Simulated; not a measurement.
## Charge state +2 of C_Zn in ZnS (F-43m)

Aim: the structure, spin and electronic states of C_Zn in ZnS (F-43m) with charge +2. The model is a cell of 54 host atoms with 1 Zn taken out and 1 C put in.

Calculated with an electronic-structure code; plane-wave PAW DFT, r2SCAN; relaxation and single points of a defect supercell at fixed charge in a uniform background.

**1. The structure**

The cell holds 54 atoms: 26 Zn, 27 S and 1 C. Cell: a = 11.435 Å, b = 11.435 Å, c = 11.435 Å, α = 60.0°, β = 60.0°, γ = 60.0°. It derives from ZnS (space group F-43m). Nearest the centre at fractional (0.667, 0.333, 0.667): C47 at 0.00 Å, S22 at 2.33 Å, S40 at 2.33 Å, S24 at 2.33 Å, S28 at 2.33 Å, Zn43 at 3.81 Å, Zn35 at 3.81 Å, Zn11 at 3.81 Å. The cell carries charge +2.

Known beforehand: the electronic dielectric constant, 6.09, and the static one, 9.21, computed on the host (DFPT, PBEsol, on the r2SCAN cell), and a cell off the functional's own equilibrium shifts the ionic part.

The cell's shortest repeat is 11.4 Å.

**2. Geometry, r2SCAN**

Each atom starts 0.05 Å or so off its site in a random direction: a symmetric start keeps its symmetry, and would miss off-centre moves and Jahn–Teller distortions. Forces are taken at one point at (¼, ¼, ¼). The cell holds 2 electrons fewer than the neutral one, with a uniform background that keeps it neutral on the whole.

A first try with fixed occupations did not converge (80 cycles in all, 1.9 min). This run has a Fermi–Dirac width of 0.01 eV.

Input file qp2.relax_smeared/input.yaml:

```yaml
crystal:
  lattice:
    - [0.0, 8.08548368, 8.08548368]
    - [8.08548368, 0.0, 8.08548368]
    - [8.08548368, 8.08548368, 0.0]
  atoms:
    - { symbol: Zn, position: [0.0, 0.0, 0.0] }
    - { symbol: S, position: [0.25, 0.25, 0.25] }
    - { symbol: Zn, position: [0.0, 0.0, 0.33333333] }
    - { symbol: S, position: [0.25, 0.25, 0.58333333] }
    - { symbol: Zn, position: [0.0, 0.0, 0.66666667] }
    - { symbol: S, position: [0.25, 0.25, 0.91666667] }
    - { symbol: Zn, position: [0.0, 0.33333333, 0.0] }
    - { symbol: S, position: [0.25, 0.58333333, 0.25] }
    - { symbol: Zn, position: [0.0, 0.33333333, 0.33333333] }
    - { symbol: S, position: [0.25, 0.58333333, 0.58333333] }
    - { symbol: Zn, position: [0.0, 0.33333333, 0.66666667] }
    - { symbol: S, position: [0.25, 0.58333333, 0.91666667] }
    - { symbol: Zn, position: [0.0, 0.66666667, 0.0] }
    - { symbol: S, position: [0.25, 0.91666667, 0.25] }
    - { symbol: Zn, position: [0.0, 0.66666667, 0.33333333] }
    - { symbol: S, position: [0.25, 0.91666667, 0.58333333] }
    - { symbol: Zn, position: [0.0, 0.66666667, 0.66666667] }
    - { symbol: S, position: [0.25, 0.91666667, 0.91666667] }
    - { symbol: Zn, position: [0.33333333, 0.0, 0.0] }
    - { symbol: S, position: [0.58333333, 0.25, 0.25] }
    - { symbol: Zn, position: [0.33333333, 0.0, 0.33333333] }
    - { symbol: S, position: [0.58333333, 0.25, 0.58333333] }
    - { symbol: Zn, position: [0.33333333, 0.0, 0.66666667] }
    - { symbol: S, position: [0.58333333, 0.25, 0.91666667] }
    - { symbol: Zn, position: [0.33333333, 0.33333333, 0.0] }
    - { symbol: S, position: [0.58333333, 0.58333333, 0.25] }
    - { symbol: Zn, position: [0.33333333, 0.33333333, 0.33333333] }
    - { symbol: S, position: [0.58333333, 0.58333333, 0.58333333] }
    - { symbol: Zn, position: [0.33333333, 0.33333333, 0.66666667] }
    - { symbol: S, position: [0.58333333, 0.58333333, 0.91666667] }
    - { symbol: Zn, position: [0.33333333, 0.66666667, 0.0] }
    - { symbol: S, position: [0.58333333, 0.91666667, 0.25] }
    - { symbol: Zn, position: [0.33333333, 0.66666667, 0.33333333] }
    - { symbol: S, position: [0.58333333, 0.91666667, 0.58333333] }
    - { symbol: Zn, position: [0.33333333, 0.66666667, 0.66666667] }
    - { symbol: S, position: [0.58333333, 0.91666667, 0.91666667] }
    - { symbol: Zn, position: [0.66666667, 0.0, 0.0] }
    - { symbol: S, position: [0.91666667, 0.25, 0.25] }
    - { symbol: Zn, position: [0.66666667, 0.0, 0.33333333] }
    - { symbol: S, position: [0.91666667, 0.25, 0.58333333] }
    - { symbol: Zn, position: [0.66666667, 0.0, 0.66666667] }
    - { symbol: S, position: [0.91666667, 0.25, 0.91666667] }
    - { symbol: Zn, position: [0.66666667, 0.33333333, 0.0] }
    - { symbol: S, position: [0.91666667, 0.58333333, 0.25] }
    - { symbol: Zn, position: [0.66666667, 0.33333333, 0.33333333] }
    - { symbol: S, position: [0.91666667, 0.58333333, 0.58333333] }
    - { symbol: C, position: [0.66666667, 0.33333333, 0.66666667] }
    - { symbol: S, position: [0.91666667, 0.58333333, 0.91666667] }
    - { symbol: Zn, position: [0.66666667, 0.66666667, 0.0] }
    - { symbol: S, position: [0.91666667, 0.91666667, 0.25] }
    - { symbol: Zn, position: [0.66666667, 0.66666667, 0.33333333] }
    - { symbol: S, position: [0.91666667, 0.91666667, 0.58333333] }
    - { symbol: Zn, position: [0.66666667, 0.66666667, 0.66666667] }
    - { symbol: S, position: [0.91666667, 0.91666667, 0.91666667] }
  host:
    repeats: [3, 3, 3]
    atoms:
      - { symbol: Zn, position: [0.0, 0.0, 0.0] }
      - { symbol: S, position: [0.75, 0.75, 0.75] }
total_charge: 2
basis:
  ecutwfc: 500
  xc_grid: 2
hamiltonian:
  xc: r2scan
  pseudopotentials: { kind: paw, paw: { folder: soft_1 } }
kpoints:
  mp_grid: { grid: [1, 1, 1], shift: [0.25, 0.25, 0.25] }
scf:
  occupations: { method: fermi_dirac, width: 0.01 }
  max_iter: 80
output:
  forces: true
  charged_corrections:
    epsilon: 6.09
    static_epsilon: 9.21
    defect_position: [0.666667, 0.333333, 0.666667]
relax:
  f_tol: 0.02
  max_steps: 80
  random_displacement: { amplitude: 0.05, seed: 7320 }
checkpoint:
  write: "../qp2.relax_smeared.run"
  compress: false
  write_wavefunctions: true
  write_every: 100000
```

Started as:

```
> dft run input.yaml --threads 4 --pin off --max-ram 15073MiB --backend cpu --events-out ev --progress --plain --runs-dir out
```

Numbers of over 12 decimals in the logs are rounded to 6 here.

What it wrote:

```text
[... repeated set-up lines and file paths are left out, and long positions are rounded to six places ...]
Engine: dft, aarch64-unknown-linux-gnu
Pseudopotentials: kind: paw
Pseudopotential: Zn, paw, valence charge 12, recommended cutoff 500 eV (meta_gga), soft_1/Zn.paw
Pseudopotential: S, paw, valence charge 6, recommended cutoff 500 eV (meta_gga), soft_1/S.paw
Pseudopotential: C, paw, valence charge 4, recommended cutoff 500 eV (meta_gga), soft_1/C.paw
Functional definition: r2SCAN
  parameter k0 = 0.174
  parameter k1 = 0.065
  parameter a1 = 4.9479
  exchange = r2scan_x(k0 = k0, k1 = k1, a1 = a1)
  correlation = r2scan_c
Crystal: 54 atoms, lattice volume = 1057.178 Å³
Basis set: ecut = 500 eV, 26813 PW (Γ), exchange–correlation on 180×180×180 points (8 copies of the dense FFT grid, shifted against one another)
Bands: 292, of which v1, the nominal top of the filled ones, is band 238 counted from 1 (237 counted from 0)
Symmetry: 1 space group operations
k-points: 1
Non-local potential: Zn, projectors of the file, l = 0: 2, l = 1: 2, l = 2: 3, l = 3: 1
Non-local potential: S, projectors of the file, l = 0: 2, l = 1: 2, l = 2: 1
Non-local potential: C, projectors of the file, l = 0: 2, l = 1: 2, l = 2: 1
PAW form: soft (Blöchl's): semilocal exchange-correlation on the pseudo side does not see the compensation charge
PAW frozen core: Zn, regenerated for the run's functional (the file was generated under x = pbe(κ = 0.804, μ = 0.219515), c = pbe(β = 0.066725))
PAW frozen core: S, regenerated for the run's functional (the file was generated under x = pbe(κ = 0.804, μ = 0.219515), c = pbe(β = 0.066725))
PAW frozen core: C, regenerated for the run's functional (the file was generated under x = pbe(κ = 0.804, μ = 0.219515), c = pbe(β = 0.066725))
PAW one-centre angular grid: Zn, 590 points (default); XC on 160 Gauss nodes
PAW one-centre angular grid: S, 302 points (default); XC on 160 Gauss nodes
PAW one-centre angular grid: C, 302 points (default); XC on 219 of its mesh's 2255 points in the sphere
Initial density: superposition of atomic densities (chi_scale 0.1, normalization cell, long waves kept (reshape's long-wave potential 0.26 eV rms))
Initial wavefunctions: pseudopotential atomic-orbital guess
Functional: x = r2scan, c = r2scan; τ floored in thin density (d = 2e-4 eV/Å³)
SCF iter   1: F=—  HF=-111239.952954 eV  |F-HF|=—  |Δ(HF+E_count)|=         —  Δρ=7.37e-2  dr2=5.01e1  dr2_τ=5.98e-1  ethr=3.10e-3  ⟨swp⟩=6.0  Hψ=1310  notcnv=0  defer=35
preconditioner: auto → Resta (q_TF=auto, 2.389 Å⁻¹)  ε∞=5.3  [insulator: Δε(μ)=1.547 eV  Ē_g=12.013 eV  σ=0.010 eV  W_gap=1.00  n_scr=258 (ndim 8)  ℏωp=24.9 eV  f_vac=0.000  D(μ)=0.00/eV (n_scr^D=0)  ε∞_Penn≈5.3]
SCF iter   2: F=—  HF=-111230.372144 eV  |F-HF|=—  |Δ(HF+E_count)|=    9.58e0  Δρ=2.07e-2  dr2=5.90e0  dr2_τ=2.29e-1  ethr=3.10e-3  ⟨swp⟩=4.0  Hψ=560  notcnv=0  defer=49
SCF iter   3: F=—  HF=-111229.874979 eV  |F-HF|=—  |Δ(HF+E_count)|=   4.97e-1  Δρ=1.47e-2  dr2=3.03e0  dr2_τ=1.11e-1  ethr=1.24e-3  ⟨swp⟩=3.0  Hψ=553  notcnv=0  defer=49
SCF iter   4: F=—  HF=-111229.922738 eV  |F-HF|=—  |Δ(HF+E_count)|=   4.78e-2  Δρ=9.32e-3  dr2=2.72e0  dr2_τ=5.12e-2  ethr=6.36e-4  ⟨swp⟩=4.0  Hψ=582  notcnv=0  defer=49
SCF iter   5: F=—  HF=-111229.794562 eV  |F-HF|=—  |Δ(HF+E_count)|=   1.28e-1  Δρ=3.80e-3  dr2=1.56e-1  dr2_τ=6.11e-3  ethr=5.71e-4  ⟨swp⟩=3.0  Hψ=250  notcnv=0  defer=49
SCF iter   6: F=—  HF=-111229.879733 eV  |F-HF|=—  |Δ(HF+E_count)|=   8.52e-2  Δρ=5.66e-3  dr2=1.31e0  dr2_τ=1.06e-2  ethr=3.28e-5  ⟨swp⟩=3.0  Hψ=462  notcnv=0  defer=49
SCF iter   7: F=—  HF=-111229.844421 eV  |F-HF|=—  |Δ(HF+E_count)|=   3.53e-2  Δρ=2.56e-3  dr2=2.57e-1  dr2_τ=1.11e-3  ethr=3.28e-5  ⟨swp⟩=2.0  Hψ=340  notcnv=0  defer=49
SCF iter   8: F=—  HF=-111229.838606 eV  |F-HF|=—  |Δ(HF+E_count)|=   5.82e-3  Δρ=1.18e-3  dr2=5.95e-2  dr2_τ=1.00e-3  ethr=3.28e-5  ⟨swp⟩=3.0  Hψ=249  notcnv=0  defer=49
SCF iter   9: F=—  HF=-111229.839412 eV  |F-HF|=—  |Δ(HF+E_count)|=   8.07e-4  Δρ=1.42e-3  dr2=8.24e-2  dr2_τ=1.22e-3  ethr=1.25e-5  ⟨swp⟩=2.0  Hψ=246  notcnv=0  defer=49
SCF iter  10: F=—  HF=-111229.838837 eV  |F-HF|=—  |Δ(HF+E_count)|=   5.75e-4  Δρ=1.25e-3  dr2=6.76e-2  dr2_τ=2.34e-4  ethr=1.25e-5  ⟨swp⟩=1.0  Hψ=243  notcnv=0  defer=49
SCF iter  11: F=—  HF=-111229.837784 eV  |F-HF|=—  |Δ(HF+E_count)|=   1.05e-3  Δρ=3.01e-4  dr2=3.52e-3  dr2_τ=1.01e-4  ethr=1.25e-5  ⟨swp⟩=1.0  Hψ=243  notcnv=0  defer=49
SCF iter  12: F=—  HF=-111229.838367 eV  |F-HF|=—  |Δ(HF+E_count)|=   5.83e-4  Δρ=2.54e-4  dr2=2.80e-3  dr2_τ=1.30e-5  ethr=7.41e-7  ⟨swp⟩=1.0  Hψ=243  notcnv=0  defer=49
SCF iter  13: F=-111229.838320 eV  HF=-111229.838321 eV  |F-HF|=1.15e-6  |Δ(HF+E_count)|=   4.63e-5  Δρ=1.40e-5  dr2=1.41e-6  dr2_τ=4.04e-7  ethr=2.10e-9  ⟨swp⟩=4.0  Hψ=1018  notcnv=0
SCF 1 converged in 13 iterations: F = -111229.838320 eV  dr2 = 1.41e-6
  greatest PAW one-centre occupation: 0.984 electrons in one spin orbital (limit 2), on the Zn atom at site 34 (counted from 0), in its partial waves of l = 2
relax step   1: F+E_penalty+E_count = -111229.83831999 eV  Δ(F+E_penalty+E_count) = +0.000e0 eV  max|allowed force component| = 1.344e0 eV/Å  Δτ_max = 0.0000 Å  (13 SCF iters, dr2 threshold 1.00e-5 eV, accepted)
[... the SCF cycles and remarks between the steps are left out from here to the last step ...]
relax step   2: F+E_penalty+E_count = -111231.24097789 eV  Δ(F+E_penalty+E_count) = -1.403e0 eV  max|allowed force component| = 1.326e0 eV/Å  Δτ_max = 0.1849 Å  (12 SCF iters, dr2 threshold 1.00e-4 eV, accepted)
relax step   3: F+E_penalty+E_count = -111232.69263763 eV  Δ(F+E_penalty+E_count) = -1.452e0 eV  max|allowed force component| = 9.094e-1 eV/Å  Δτ_max = 0.1910 Å  (7 SCF iters, dr2 threshold 1.00e-4 eV, accepted)
relax step   4: F+E_penalty+E_count = -111232.85358723 eV  Δ(F+E_penalty+E_count) = -1.609e-1 eV  max|allowed force component| = 1.191e0 eV/Å  Δτ_max = 0.1980 Å  (6 SCF iters, dr2 threshold 1.00e-4 eV, accepted)
relax step   5: F+E_penalty+E_count = -111233.20221170 eV  Δ(F+E_penalty+E_count) = -3.486e-1 eV  max|allowed force component| = 1.277e-1 eV/Å  Δτ_max = 0.1002 Å  (6 SCF iters, dr2 threshold 1.00e-4 eV, accepted)
relax step   6: F+E_penalty+E_count = -111233.21974513 eV  Δ(F+E_penalty+E_count) = -1.753e-2 eV  max|allowed force component| = 7.329e-2 eV/Å  Δτ_max = 0.0317 Å  (7 SCF iters, dr2 threshold 1.02e-6 eV, accepted)
SCF iter   1: F=—  HF=-111233.219433 eV  |F-HF|=—  |Δ(HF+E_count)|=         —  Δρ=5.31e-4  dr2=2.22e-3  dr2_τ=6.00e-3  ethr=1.16e-5  ⟨swp⟩=6.0  Hψ=820  notcnv=0  defer=49
SCF iter   2: F=—  HF=-111233.223683 eV  |F-HF|=—  |Δ(HF+E_count)|=   4.25e-3  Δρ=2.85e-4  dr2=4.35e-4  dr2_τ=1.25e-5  ethr=4.67e-7  ⟨swp⟩=2.0  Hψ=579  notcnv=0  defer=49
SCF iter   3: F=—  HF=-111233.223759 eV  |F-HF|=—  |Δ(HF+E_count)|=   7.58e-5  Δρ=9.15e-5  dr2=5.15e-5  dr2_τ=1.93e-6  ethr=9.13e-8  ⟨swp⟩=2.0  Hψ=454  notcnv=0  defer=49
SCF iter   4: F=—  HF=-111233.224408 eV  |F-HF|=—  |Δ(HF+E_count)|=   6.49e-4  Δρ=4.91e-5  dr2=1.74e-5  dr2_τ=2.60e-7  ethr=1.08e-8  ⟨swp⟩=2.0  Hψ=479  notcnv=0  defer=49
SCF iter   5: F=—  HF=-111233.224402 eV  |F-HF|=—  |Δ(HF+E_count)|=   6.10e-6  Δρ=1.10e-5  dr2=2.04e-6  dr2_τ=2.73e-8  ethr=3.66e-9  ⟨swp⟩=2.0  Hψ=453  notcnv=0  defer=49
SCF iter   6: F=—  HF=-111233.224403 eV  |F-HF|=—  |Δ(HF+E_count)|=   3.50e-7  Δρ=3.21e-6  dr2=1.52e-7  dr2_τ=5.94e-9  ethr=4.29e-10  ⟨swp⟩=2.0  Hψ=481  notcnv=0  defer=49
SCF iter   7: F=-111233.224403 eV  HF=-111233.224403 eV  |F-HF|=1.64e-8  |Δ(HF+E_count)|=   4.13e-8  Δρ=1.51e-6  dr2=2.68e-8  dr2_τ=1.16e-9  ethr=2.10e-11  ⟨swp⟩=4.0  Hψ=1010  notcnv=0
SCF 7 converged in 7 iterations: F = -111233.224403 eV  dr2 = 2.68e-8
relax step   7: F+E_penalty+E_count = -111233.22440268 eV  Δ(F+E_penalty+E_count) = -4.658e-3 eV  max|allowed force component| = 1.734e-2 eV/Å  Δτ_max = 0.0097 Å  (7 SCF iters, accepted)
NSCF: frozen V_eff on 1 k-points
the band table was solved once a step of the walk had ended and its energy, with any forces and stress, was formed, with the checks that follow a solve (1225 applications of the Hamiltonian). They found nothing against the state; [...]
iter 1 solved again at ethr=5.59e-12 eV; its pass at ethr=3.10e-3 eV (dr2=2.66e-8 eV) is discarded
SCF iter   1: F=—  HF=-111233.224403 eV  |F-HF|=—  |Δ(HF+E_count)|=         —  Δρ=1.51e-6  dr2=2.68e-8  dr2_τ=1.16e-9  ethr=5.59e-12  ⟨swp⟩=2.0  Hψ=1048  notcnv=0
SCF iter   2: F=-111233.224403 eV  HF=-111233.224403 eV  |F-HF|=1.05e-9  |Δ(HF+E_count)|=   3.25e-9  Δρ=6.23e-7  dr2=6.94e-9  dr2_τ=1.73e-10  ethr=5.59e-12  ⟨swp⟩=4.0  Hψ=920  notcnv=0
SCF 8 converged in 2 iterations: F = -111233.224403 eV  dr2 = 6.94e-9
NSCF: frozen V_eff on 1 k-points
the band table was solved once a step of the walk had ended and its energy, with any forces and stress, was formed, with the checks that follow a solve (903 applications of the Hamiltonian). They found nothing against the state; [...]
SCF converged after 2 iterations
Free energy (F): -111233.224403 eV
Harris-Foulkes:  -111233.224403 eV  (|F-HF|=1.05e-9)
Internal energy: -111233.224403 eV  (E = F + TS)
E sigma→0 (E₀):  -111233.224403 eV
Fermi energy:    6.357527 eV
--- Per-component energies (eV) ---
  E_band       = -95.639236
  E_kinetic    = 6705.467244
  E_local      = -59612.203995  (includes V_loc(G=0)·N_el)
  E_nonlocal   = 22431.209140
  E_hartree    = 22792.973412
  E_xc         = -4107.195093
  E_vxc        = -3768.494520  (∫ρ·V_xc dr)
  E_paw        = -66582.831845  (= ΣΔE_a)
  E_vpaw       = -11620.439350  (= ΣTr[D̂ρ^β])
  E_aug_tail   = 0.001828  (compensation charges beyond the density's cutoff)
  E_vtau       = 182.877210  (kinetic-family band-sum trace: ∫τ·v_τ [+ j·A + Jᵃ·Aᵃ] dr)
  E_ewald      = -32852.908579
  E_core_change = -7.736514  (= ΣΔE_core)
  E_smearing   = -0.000000  (= −TS)
  E_closure    = 0.000000  (closes the sum)
  E_deformation_potential = 23.618018  (in the stress; not in F)
  Σ components = -111233.224403   (vs F -111233.224403, Δ=0.00e0)
--- Forces (eV/Å), atoms counted from 1 ---
  atom   1  Zn     0.00268956     0.00147326     0.00627019
  atom   2  S     -0.00445702    -0.00522409    -0.00130286
  [... 8 atoms left out ...]
  atom  11  Zn    -0.01001700    -0.00477140    -0.00786541
  [... 10 atoms left out ...]
  atom  22  S      0.00445871     0.00390479     0.00957939
  [... 1 atom left out ...]
  atom  24  S      0.00186943     0.00268406     0.01191868
  atom  25  Zn     0.01223039    -0.00689629    -0.00198536
  [... 2 atoms left out ...]
  atom  28  S     -0.00570763     0.00514864    -0.00440732
  [... 6 atoms left out ...]
  atom  35  Zn     0.00665630     0.00432321    -0.00203206
  [... 4 atoms left out ...]
  atom  40  S      0.00952420    -0.00162554    -0.00155088
  [... 2 atoms left out ...]
  atom  43  Zn    -0.01438322    -0.01731965    -0.00914510
  [... 3 atoms left out ...]
  atom  47  C     -0.00292508    -0.00467094     0.00432939
  [... 5 atoms left out ...]
  atom  53  Zn    -0.00208468    -0.00623258    -0.00299344
  [... 1 atom left out ...]
  max |Σ_I F_I| component: 1.15e-3 eV/Å
--- Charged-cell corrections in eV (Makov–Payne, q = +2.000 e, ε = 9.210) ---
  F (periodic)     = -111233.224403  (uncorrected; the corrections below are reported, never added to it)
  E_corr1          = +0.886569  (monopole, q²α_M/2εL)
  F Makov-Payne    = -111232.337834  (F + E_corr1; no measured alignment; for a localised charge, not one spread in a band: unchecked)
  no potential alignment in this run, which stands beside a crystal: run the host's input off dft write-host-input, and read the two finished runs by dft place-levels (neither reads a slab, a wire or a sheet, whose cell leaves a vacuum)
--- Band table (eV) ---
  k-point 0: bands = ["-11.1127", "-8.0204", "-7.8058", "-7.8019", [... 284 left out ...] "12.6461", "12.7180", "12.7311", "12.7315"]
--- Relaxed structure (7 steps of the walk, 7 accepted, 0 SCFs on fresh bases) ---
  F+E_penalty+E_count = -111233.22440268 eV   max|allowed force component| = 1.734e-2 eV/Å
  atoms:
    - { symbol: Zn, position: [0.001840, -0.001723, 0.002587] }
    - { symbol: S, position: [0.248976, 0.251467, 0.249739] }
    [... 8 atoms left out ...]
    - { symbol: Zn, position: [-0.005428, 0.338422, 0.672037] }
    [... 10 atoms left out ...]
    - { symbol: S, position: [0.598899, 0.266309, 0.599567] }
    [... 1 atom left out ...]
    - { symbol: S, position: [0.598541, 0.265779, 0.872027] }
    - { symbol: Zn, position: [0.327536, 0.338829, -0.004562] }
    [... 2 atoms left out ...]
    - { symbol: S, position: [0.598507, 0.538447, 0.599204] }
    [... 6 atoms left out ...]
    - { symbol: Zn, position: [0.327000, 0.662296, 0.672277] }
    [... 4 atoms left out ...]
    - { symbol: S, position: [0.871128, 0.265774, 0.599282] }
    [... 2 atoms left out ...]
    - { symbol: Zn, position: [0.671273, 0.338452, -0.003982] }
    [... 3 atoms left out ...]
    - { symbol: C, position: [0.666897, 0.334203, 0.667840] }
    [... 5 atoms left out ...]
    - { symbol: Zn, position: [0.671105, 0.661713, 0.671803] }
    [... 1 atom left out ...]
```

Wall time 3 min (4 threads of Arm Neoverse V2, shared host); peak memory 2.8 GiB.

Relaxation path:

```csv
step,energy less that of the first step (eV),largest force component (eV/Å)
1,0.0000,1.3436
2,-1.4027,1.3256
3,-2.8543,0.9094
4,-3.0153,1.1906
5,-3.3639,0.1277
6,-3.3814,0.0733
7,-3.3861,0.0173
```

The atoms that moved most (Å, from the sites as typed, ahead of the random displacement, the mean shift of all atoms taken out):

```
atom      dx      dy      dz  length
 S22   0.256   0.255   0.256   0.443
 S40   0.250  -0.241  -0.242   0.423
 S28  -0.242   0.249  -0.242   0.423
 S24  -0.240  -0.240   0.249   0.421
Zn51  -0.090  -0.012   0.007   0.091
 Zn9  -0.006  -0.089   0.004   0.089
 Zn5  -0.005   0.002  -0.089   0.089
Zn35   0.003  -0.008  -0.088   0.088
```

The largest force component ends at 0.0173 eV/Å, within the tolerance of 0.02 eV/Å. The energy fell by 3.39 eV, counted from the randomly displaced start.

Neighbours of C47 at the end:

```csv
atom,distance (Å)
S22,1.906
S24,1.906
S40,1.907
S28,1.907
Zn53,3.792
Zn11,3.796
Zn43,3.803
Zn25,3.814
Zn37,3.817
Zn5,3.818
Zn35,3.820
Zn9,3.822
Zn51,3.827
Zn41,3.829
Zn29,3.832
Zn45,3.842
```

[end of part 1 of 2]

[Logs are printed without paths, hosts, clocks, repeated set-up lines and the standing remarks that a program may print on its own settings, such as how far it seeks lower states.]

[Hosts, paths, dates, database ids (printed as entryN), source tags and the programs' standing remarks are cut or masked in the printed files.]

[A defect's name tells the site on which it was built; relaxed atoms can leave that site.]

[For some hosts the program warned that the k-mesh of the response run may be too coarse for force constants and the static dielectric constant; such warnings are not shown here.]
